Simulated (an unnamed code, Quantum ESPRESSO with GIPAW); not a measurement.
## Shieldings and field gradients in Rb2SiF6

The task is to compute the NMR parameters of Rb2SiF6 site by site.

Method: DFT, PBEsol, plane-wave PAW (pslibrary 1.0.0 recipes), scalar-relativistic, GIPAW; a patched development version of the program, in Quantum ESPRESSO with GIPAW 8.0dev (patched build).

This is a report of a sequence of runs, with most program output left out.

## 1. Starting point

Symmetry: Fm-3m, No. 225, cubic system. Conventional cell: a = 8.353 Å, b = 8.353 Å, c = 8.353 Å, α = 90.00°, β = 90.00°, γ = 90.00°. Nearest to Rb lie 12 F at 2.98 Å. Nearest to Si lie 6 F at 1.71 Å. Nearest to F lie 1 Si at 1.71 Å and 4 Rb at 2.98 Å. Farther neighbours and most contacts between anions are not listed.

The cell is a computed entry of the Materials Project; it need not be the form that is stable at ambient conditions.

This structure had its atoms relaxed beforehand (DFT, PBEsol, plane-wave PAW (pslibrary 1.0.0 recipes), Quantum ESPRESSO with GIPAW), starting from the database entry, since shieldings follow bond lengths closely.

## 2. Self-consistent run

First the ground state. The response equations take the occupied wavefunctions as exact, so conv_thr is set much tighter than for an energy. No empty states are asked for: the response is solved without them. The mesh has a spacing of 0.44 Å⁻¹ at most. The PAW files were made with ld1.x from the pslibrary 1.0.0 recipes, with GIPAW reconstruction switched on (the recipe of F slightly mended, as the packaged one fails to give a sound file).

File scf.in:

```
&control
  calculation = 'scf'
  prefix = 'x'
  outdir = './tmp/'
  pseudo_dir = './'
/
&system
  ibrav = 0
  nat = 9
  ntyp = 3
  ecutwfc = 55
  ecutrho = 330
  nbnd = 32
/
&electrons
  conv_thr = 1.0d-10
  mixing_beta = 0.7
  electron_maxstep = 100
/
ATOMIC_SPECIES
  Rb 85.468 Rb.pbesol-spn-kjpaw_psl.1.0.0-gipaw.UPF
  Si 28.085 Si.pbesol-n-kjpaw_psl.1.0.0-gipaw.UPF
  F 18.998 F.pbesol-n-kjpaw_psl.1.0.0-gipaw.UPF
CELL_PARAMETERS angstrom
  0.00000000 4.17664169 4.17664169
  4.17664169 0.00000000 4.17664169
  4.17664169 4.17664169 0.00000000
ATOMIC_POSITIONS crystal
  Rb 0.25000000 0.25000000 0.25000000
  Rb 0.75000000 0.75000000 0.75000000
  Si -0.00000000 -0.00000000 0.00000000
  F 0.79557058 0.20442942 0.20442942
  F 0.20442942 0.79557058 0.79557058
  F 0.20442942 0.79557058 0.20442942
  F 0.79557058 0.79557058 0.20442942
  F 0.20442942 0.20442942 0.79557058
  F 0.79557058 0.20442942 0.79557058
K_POINTS automatic
  3 3 3 0 0 0
```

Run with:

```sh
mpirun -np 4 pw.x -nk 4 -in scf.in > scf.out
```

Elapsed: 19 s, on 4 MPI ranks of Arm Neoverse V2, shared host; peak memory 0.81 GiB; 74 s of CPU time.

It converged in 10 cycles to an estimated accuracy of 6e-11 Ry, on 4 irreducible k-points.

## 3. Shieldings

A uniform field breaks periodicity, so gipaw.x applies it as a wave of small q and takes the limit. It solves for the first-order states, builds the induced current and gets the field at each nucleus by Biot–Savart; the PAW spheres add what the smooth waves miss near the nuclei. pawproj makes the reconstruction use the PAW data sets' own projectors.

File nmr.in:

```
&inputgipaw
  job = 'nmr'
  prefix = 'x'
  tmp_dir = './tmp/'
  restart_mode = 'from_scratch'
  verbosity = 'low'
  q_gipaw = 0.01
  spline_ps = .true.
  conv_threshold = 1.0d-11
  use_nmr_macroscopic_shape = .false.
  pawproj(1) = .true.
  pawproj(2) = .true.
  pawproj(3) = .true.
/
```

Run with:

```sh
mpirun -np 4 gipaw.x -in nmr.in > nmr.out
```

Elapsed: 2 min, on 4 MPI ranks; peak memory 0.53 GiB.

The f-sum rule is met to 0.017 of 60.6 (0.03 %). Converged shieldings require that this miss be small, but a small miss does not prove them.

From the symmetric part of each tensor, with principal values σ11 ≤ σ22 ≤ σ33: σ_iso is their mean, the span is σ33 − σ11 and the skew 3(σ_iso − σ22)/span. (gipaw.x prints an anisotropy in another convention.)

```tsv
site	atom no.	atoms in cell	σ_iso (ppm)	span (ppm)	skew
Rb	1	2	3174	0	-
Si	3	1	482.1	0.0	-
F	4	6	261.6	61.3	1.00
```

The macroscopic shape term is switched off. For a spherical sample the valence susceptibility of this run would add about 8 ppm to every site, a rough estimate, since the susceptibility converges slowly and lacks part of the PAW terms. Differences within the crystal don't depend on it, but shieldings of different compounds can't be compared to better than a few ppm without it.

Rb and Si sit on cubic site symmetry, where the tensor must be isotropic. An axis of order three or more runs through F, so two principal values coincide and the skew is ±1. In this run the largest span is that of F (site symmetry 4mm), with principal values 241.2, 241.2 and 302.5 ppm. On F the most shielded direction lies along its short bond to Si: a field along the bond can't mix the bonding orbital with those across it, so the paramagnetic term is smallest there.

The quadrupolar nuclei (87Rb) sit on sites where the field gradient vanishes by symmetry, so they have no quadrupolar coupling.

## 4. NMR parameters by site

Covalently bonded atoms count as neighbours within 1.18 times the sum of their radii. Otherwise a cation's neighbours lie within 1.2 times its shortest bond (1.3 for large cations, each anion's radius taken off where they differ), and an anion's are the cations that count it.

```tsv
site	atom no.	atoms in cell	surroundings	bonds (Å)	σ_iso (ppm)
Rb	1	2	RbF12	2.978	3174
Si	3	1	SiF6	1.708	482.1
F	4	6	bound to SiRb4	1.71 to 2.98	261.6
```

Simulated spectrum: 19F MAS at 30 kHz, 18.8 T (753.5 MHz), lines broadened by 2 ppm; the axis counts ppm from the isotropic position of F, as −Δσ; rigid lattice, with dipolar and J couplings left out. Its lines over 1.5 % of the strongest:

```tsv
offset (ppm)	area
39.8	0.08
0.0	1.00
-39.8	0.06
-79.6	0.02
```

Spinning sidebands lie 39.8 ppm apart.

## 5. Other settings and structures

Each row names what was changed: another mesh tests the sampling of the zone; another functional shows how far the paramagnetic term hangs on the exchange-correlation form.

Changes of σ_iso (ppm) against the run above (PBEsol, cutoffs 55 and 330 Ry, mesh 3×3×3, 9.3 min). Times are CPU times of pw.x and gipaw.x together, on 4 MPI ranks of Arm Neoverse V2, shared host; on a shared host they are rough.

```tsv
run	CPU time	f-sum miss	Rb	Si	F
mesh 4×4×4	17 min	0.016	+0.5	+0.0	+0.2
LDA	8.9 min	0.018	-25.0	-11.9	-9.7
```

The largest move is -25.0 ppm, on Rb, from LDA.

## 6. What goes wrong with a poor setting

One more run, with a slip of the kind that is easily made.

nmr.in: that of step 3 with these lines changed.

```diff
@@ -1,3 +1,3 @@
 &inputgipaw
-  job = 'nmr'
+  job = 'magres'
   prefix = 'x'
```

It took 1.9 s on 4 MPI ranks; peak memory 0.52 GiB.

The program stopped with an error: Error in routine gipaw_main: wrong or undefined job in input. The fault: an unknown job. 

## 7. Outcome

```json
{
  "29Si shielding without shape term": "482.1 ppm",
  "19F shielding without shape term": "261.6 ppm",
  "87Rb shielding without shape term": "3174 ppm"
}
```

In words: 29Si has one site (SiF6), with isotropic shielding 482.1 ppm (shape term left out). A shift needs a reference, δ = σ_ref − σ, fixed on measured compounds; for 29Si of this kind at this level too few were at hand, or they scattered too widely about a line, so none is given. Going to mesh 4×4×4 changes no isotropic shielding by more than 0.53 ppm, so the main run is converged in that respect. A higher cutoff was not carried through on these files. The largest change with the functional is 25.0 ppm in absolute shielding; part of that drops out once each functional has its own reference line. The scalar-relativistic files are used with non-relativistic response operators, which weighs most on the heavy atoms' own shieldings. Groups such as SiF6 often reorient fast at room temperature, which averages anisotropies and couplings that this rigid-lattice calculation keeps whole. This build of gipaw.x prints that it is not audited and that its numbers are no references by themselves. It also reports spline_ps as false although the input sets it; why was not traced. The field gradients use PAW files made for PBE.

[Logs are printed without paths, hosts, clocks, repeated set-up lines and the standing remarks that a program may print on its own settings, such as how far it seeks lower states.]

[Hosts, paths, dates, database ids (printed as entryN), source tags and the programs' standing remarks are cut or masked in the printed files.]

[Where no reference line passes its bar on scatter, no shift is given, so a measured shift of this compound may stand uncompared.]
